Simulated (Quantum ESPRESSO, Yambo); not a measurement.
# Beyond one shot: AlP (F-43m), part 2 of 2

How far does self-consistency move the gap of AlP (F-43m)?

Quantum ESPRESSO 7.5 and Yambo 5.3.0; PBE and many-body steps on it, plane waves. Known limits of the many-body steps: not at the basis limit; coarse k mesh.

So far. Step 5 (evGW0, cycle 1): Against G0W0 in Yambo (4×4×4 mesh, 174 bands, screening to 210.9 eV, Godby-Needs plasmon pole), the gap moves by +0.090 eV. Step 6 (evGW0, cycle 2): Against the cycle before, the gap moves by +0.009 eV.

## Step 7: evGW, cycle 1

This step: evGW on PBE, plane waves, norm-conserving pseudopotentials.

gw5.in reads:

```
HF_and_locXC
gw0
dyson
ppa
em1d
rim_cut
RandQpts= 1000000
RandGvec= 1 RL
EXXRLvcs= 36 Ry
VXCRLvcs= 144 Ry
Chimod= "HARTREE"
% BndsRnXp
 1 | 174 |
%
NGsBlkXp= 15.5 Ry
% LongDrXp
 1 | 1 | 1 |
%
% GbndRnge
 1 | 174 |
%
DysSolver= "n"
ExtendOut
PPAPntXp= 27.21138 eV
% QPkrange
 1 | 8 | 1 | 8 |
%
GfnQPdb= "E < ./gw2/ndb.QP"
XfnQPdb= "E < ./gw2/ndb.QP"
```

Launch:

```
$ OMP_NUM_THREADS=1 mpirun -n 4 yambo -F gw5.in -J gw5 -C gw5 > gw5.log
```

Output:

```text
 Yambo, version 5.3.0

 [02] CORE Variables Setup
 =========================

  [... cell, symmetries and grids as in the set-up ...]

  [02.05] Energies & Occupations
  ==============================

  [X] === General ===
  [X] Electronic Temperature                        :  0.000000  0.000000 [eV K]
  [X] Bosonic    Temperature                        :  0.000000  0.000000 [eV K]
  [X] Finite Temperature mode                       : no
  [X] El. density                                   :  0.19520E+24 [cm-3]
[...]
Sx RL components                                 :  1037

   QP @ state[ 1 ] K range                          :   1   8
   QP @ state[ 1 ] b range                          :   1   8
   GF energies kind                                 : Perdew, Burke & Ernzerhof(X)+Perdew, Burke & Ernzerhof(C)+ E < ./gw2/ndb.QP + @E Fit
   GF WF`s kind                                     : Perdew, Burke & Ernzerhof(X)+Perdew, Burke & Ernzerhof(C)
   Xs energies kind                                 : Perdew, Burke & Ernzerhof(X)+Perdew, Burke & Ernzerhof(C)
   Xs WF`s kind                                     : Perdew, Burke & Ernzerhof(X)+Perdew, Burke & Ernzerhof(C)

 [15] Game Over & Game summary
```

Numbers from this step:

- quasiparticle gap on the mesh: 2.632 eV
- gap of the density functional on the mesh: 1.588 eV
- k of the valence top: 0, 0, 0
- k of the conduction bottom: 0, -0.5, -0.5
- least direct quasiparticle gap on the computed points: 4.399 eV

Against G0W0 in Yambo (4×4×4 mesh, 174 bands, screening to 210.9 eV, Godby-Needs plasmon pole), the gap moves by +0.205 eV.

The program's own table gives 2.779 eV, which is too large where the input levels are shifted: this version takes Σc at the unshifted level E₀, yet steps from the shifted one. The value above is the Newton step from E₀, E₀ + Z(Σc + Σx − Vxc), rebuilt from the printed columns.

## Step 8: evGW, cycle 2

gw6.in, as its differences from gw5.in of step 7:

```diff
@@ -27,3 +27,3 @@
 %
-GfnQPdb= "E < ./gw2/ndb.QP"
-XfnQPdb= "E < ./gw2/ndb.QP"
+GfnQPdb= "E < ./gw5_fix/ndb.QP"
+XfnQPdb= "E < ./gw5_fix/ndb.QP"
```

Launch:

```
$ OMP_NUM_THREADS=1 mpirun -n 4 yambo -F gw6.in -J gw6 -C gw6 > gw6.log
```

Output:

```text
 Yambo, version 5.3.0

 [02] CORE Variables Setup
 =========================

  [... cell, symmetries and grids as in the set-up ...]

  [02.05] Energies & Occupations
  ==============================

  [X] === General ===
  [X] Electronic Temperature                        :  0.000000  0.000000 [eV K]
  [X] Bosonic    Temperature                        :  0.000000  0.000000 [eV K]
  [X] Finite Temperature mode                       : no
  [X] El. density                                   :  0.19520E+24 [cm-3]
[...]
Sx RL components                                 :  1037

   QP @ state[ 1 ] K range                          :   1   8
   QP @ state[ 1 ] b range                          :   1   8
   GF energies kind                                 : Perdew, Burke & Ernzerhof(X)+Perdew, Burke & Ernzerhof(C)+ E < ./gw2/ndb.QP + @E Fit+ E < ./gw5_fix/
   GF WF`s kind                                     : Perdew, Burke & Ernzerhof(X)+Perdew, Burke & Ernzerhof(C)
   Xs energies kind                                 : Perdew, Burke & Ernzerhof(X)+Perdew, Burke & Ernzerhof(C)
   Xs WF`s kind                                     : Perdew, Burke & Ernzerhof(X)+Perdew, Burke & Ernzerhof(C)

 [15] Game Over & Game summary
```

Numbers from this step:

```
quasiparticle gap on the mesh                         : 2.683 eV
gap of the density functional on the mesh             : 1.588 eV
k of the valence top                                  : 0, 0, 0
k of the conduction bottom                            : 0, -0.5, -0.5
least direct quasiparticle gap on the computed points : 4.469 eV
```

Against the cycle before, the gap moves by +0.051 eV.

The program's own table gives 2.860 eV, which is too large where the input levels are shifted: this version takes Σc at the unshifted level E₀, yet steps from the shifted one. The value above is the Newton step from E₀, E₀ + Z(Σc + Σx − Vxc), rebuilt from the printed columns.

## Step 9: evGW, cycle 3

gw7.in, as its differences from gw6.in of step 8:

```diff
@@ -27,3 +27,3 @@
 %
-GfnQPdb= "E < ./gw5_fix/ndb.QP"
-XfnQPdb= "E < ./gw5_fix/ndb.QP"
+GfnQPdb= "E < ./gw6_fix/ndb.QP"
+XfnQPdb= "E < ./gw6_fix/ndb.QP"
```

Launch:

```
$ OMP_NUM_THREADS=1 mpirun -n 4 yambo -F gw7.in -J gw7 -C gw7 > gw7.log
```

Output:

```text
 Yambo, version 5.3.0

 [02] CORE Variables Setup
 =========================

  [... cell, symmetries and grids as in the set-up ...]

  [02.05] Energies & Occupations
  ==============================

  [X] === General ===
  [X] Electronic Temperature                        :  0.000000  0.000000 [eV K]
  [X] Bosonic    Temperature                        :  0.000000  0.000000 [eV K]
  [X] Finite Temperature mode                       : no
  [X] El. density                                   :  0.19520E+24 [cm-3]
[...]
Sx RL components                                 :  1037

   QP @ state[ 1 ] K range                          :   1   8
   QP @ state[ 1 ] b range                          :   1   8
   GF energies kind                                 : Perdew, Burke & Ernzerhof(X)+Perdew, Burke & Ernzerhof(C)+ E < ./gw2/ndb.QP + @E Fit+ E < ./gw5_fix/
   GF WF`s kind                                     : Perdew, Burke & Ernzerhof(X)+Perdew, Burke & Ernzerhof(C)
   Xs energies kind                                 : Perdew, Burke & Ernzerhof(X)+Perdew, Burke & Ernzerhof(C)
   Xs WF`s kind                                     : Perdew, Burke & Ernzerhof(X)+Perdew, Burke & Ernzerhof(C)

 [15] Game Over & Game summary
```

Numbers from this step:

```
quasiparticle gap on the mesh                         : 2.700 eV
gap of the density functional on the mesh             : 1.588 eV
k of the valence top                                  : 0, 0, 0
k of the conduction bottom                            : 0, -0.5, -0.5
least direct quasiparticle gap on the computed points : 4.489 eV
```

Against the cycle before, the gap moves by +0.016 eV.

The program's own table gives 2.884 eV, which is too large where the input levels are shifted: this version takes Σc at the unshifted level E₀, yet steps from the shifted one. The value above is the Newton step from E₀, E₀ + Z(Σc + Σx − Vxc), rebuilt from the printed columns.

## Step 10: evGW, cycle 4

gw8.in, as its differences from gw7.in of step 9:

```diff
@@ -27,3 +27,3 @@
 %
-GfnQPdb= "E < ./gw6_fix/ndb.QP"
-XfnQPdb= "E < ./gw6_fix/ndb.QP"
+GfnQPdb= "E < ./gw7_fix/ndb.QP"
+XfnQPdb= "E < ./gw7_fix/ndb.QP"
```

Launch:

```
$ OMP_NUM_THREADS=1 mpirun -n 4 yambo -F gw8.in -J gw8 -C gw8 > gw8.log
```

Output:

```text
 Yambo, version 5.3.0

 [02] CORE Variables Setup
 =========================

  [... cell, symmetries and grids as in the set-up ...]

  [02.05] Energies & Occupations
  ==============================

  [X] === General ===
  [X] Electronic Temperature                        :  0.000000  0.000000 [eV K]
  [X] Bosonic    Temperature                        :  0.000000  0.000000 [eV K]
  [X] Finite Temperature mode                       : no
  [X] El. density                                   :  0.19520E+24 [cm-3]
[...]
Sx RL components                                 :  1037

   QP @ state[ 1 ] K range                          :   1   8
   QP @ state[ 1 ] b range                          :   1   8
   GF energies kind                                 : Perdew, Burke & Ernzerhof(X)+Perdew, Burke & Ernzerhof(C)+ E < ./gw2/ndb.QP + @E Fit+ E < ./gw5_fix/
   GF WF`s kind                                     : Perdew, Burke & Ernzerhof(X)+Perdew, Burke & Ernzerhof(C)
   Xs energies kind                                 : Perdew, Burke & Ernzerhof(X)+Perdew, Burke & Ernzerhof(C)
   Xs WF`s kind                                     : Perdew, Burke & Ernzerhof(X)+Perdew, Burke & Ernzerhof(C)

 [15] Game Over & Game summary
```

This step gave:

```
quasiparticle gap on the mesh                         : 2.705 eV
gap of the density functional on the mesh             : 1.588 eV
k of the valence top                                  : 0, 0, 0
k of the conduction bottom                            : 0, -0.5, -0.5
least direct quasiparticle gap on the computed points : 4.496 eV
```

Against the cycle before, the gap moves by +0.005 eV.

The program's own table gives 2.891 eV, which is too large where the input levels are shifted: this version takes Σc at the unshifted level E₀, yet steps from the shifted one. The value above is the Newton step from E₀, E₀ + Z(Σc + Σx − Vxc), rebuilt from the printed columns.

## Step 11: The runs together

| run | mesh | bands | screening cutoff (eV) | DFT gap (eV) | gap on the mesh (eV) | direct (eV) |
| --- | --- | --- | --- | --- | --- | --- |
| G0W0 | 4×4×4 | 174 | 210.9 | 1.588 | 2.427 | 4.153 |
| evGW0, cycle 1 | 4×4×4 | 174 | 210.9 | 1.588 | 2.516 | 4.266 |
| evGW0, cycle 2 | 4×4×4 | 174 | 210.9 | 1.588 | 2.525 | 4.280 |
| evGW, cycle 1 | 4×4×4 | 174 | 210.9 | 1.588 | 2.632 | 4.399 |
| evGW, cycle 2 | 4×4×4 | 174 | 210.9 | 1.588 | 2.683 | 4.469 |
| evGW, cycle 3 | 4×4×4 | 174 | 210.9 | 1.588 | 2.700 | 4.489 |
| evGW, cycle 4 | 4×4×4 | 174 | 210.9 | 1.588 | 2.705 | 4.496 |

## Step 12: Outcome

```json
{
  "G0W0": "2.427 eV",
  "evGW0, cycle 1": "2.516 eV",
  "evGW0, cycle 2": "2.525 eV",
  "evGW, cycle 1": "2.632 eV",
  "evGW, cycle 2": "2.683 eV",
  "evGW, cycle 3": "2.700 eV",
  "evGW, cycle 4": "2.705 eV",
  "known limits": "not at the basis limit; coarse k mesh"
}
```

In words: evGW0 ends at 2.53 eV, +0.10 eV from G0W0, after 2 cycles; the last moved the gap by 0.009 eV. evGW ends at 2.70 eV, +0.28 eV from G0W0, after 4 cycles; the last moved the gap by 0.005 eV. Bands and cutoff are finite, so the gap is not at the basis limit. The miss can reach some tenths of an eV and take either sign; the mesh is an error of its own. The 4×4×4 mesh is coarse for this cell, which bears on the long-range parts of exchange and screening.

[Paths, hosts, dates, memory and timing lines, banners, echoed tables and standing remarks are left out of the program output.]

[Logs are printed without paths, hosts, clocks, repeated set-up lines and the standing remarks that a program may print on its own settings, such as how far it seeks lower states.]

[Runs of the session that timed out or met a known fault of the program may be left out.]

[Hosts, paths, dates, database ids (printed as entryN), source tags and the programs' standing remarks are cut or masked in the printed files.]
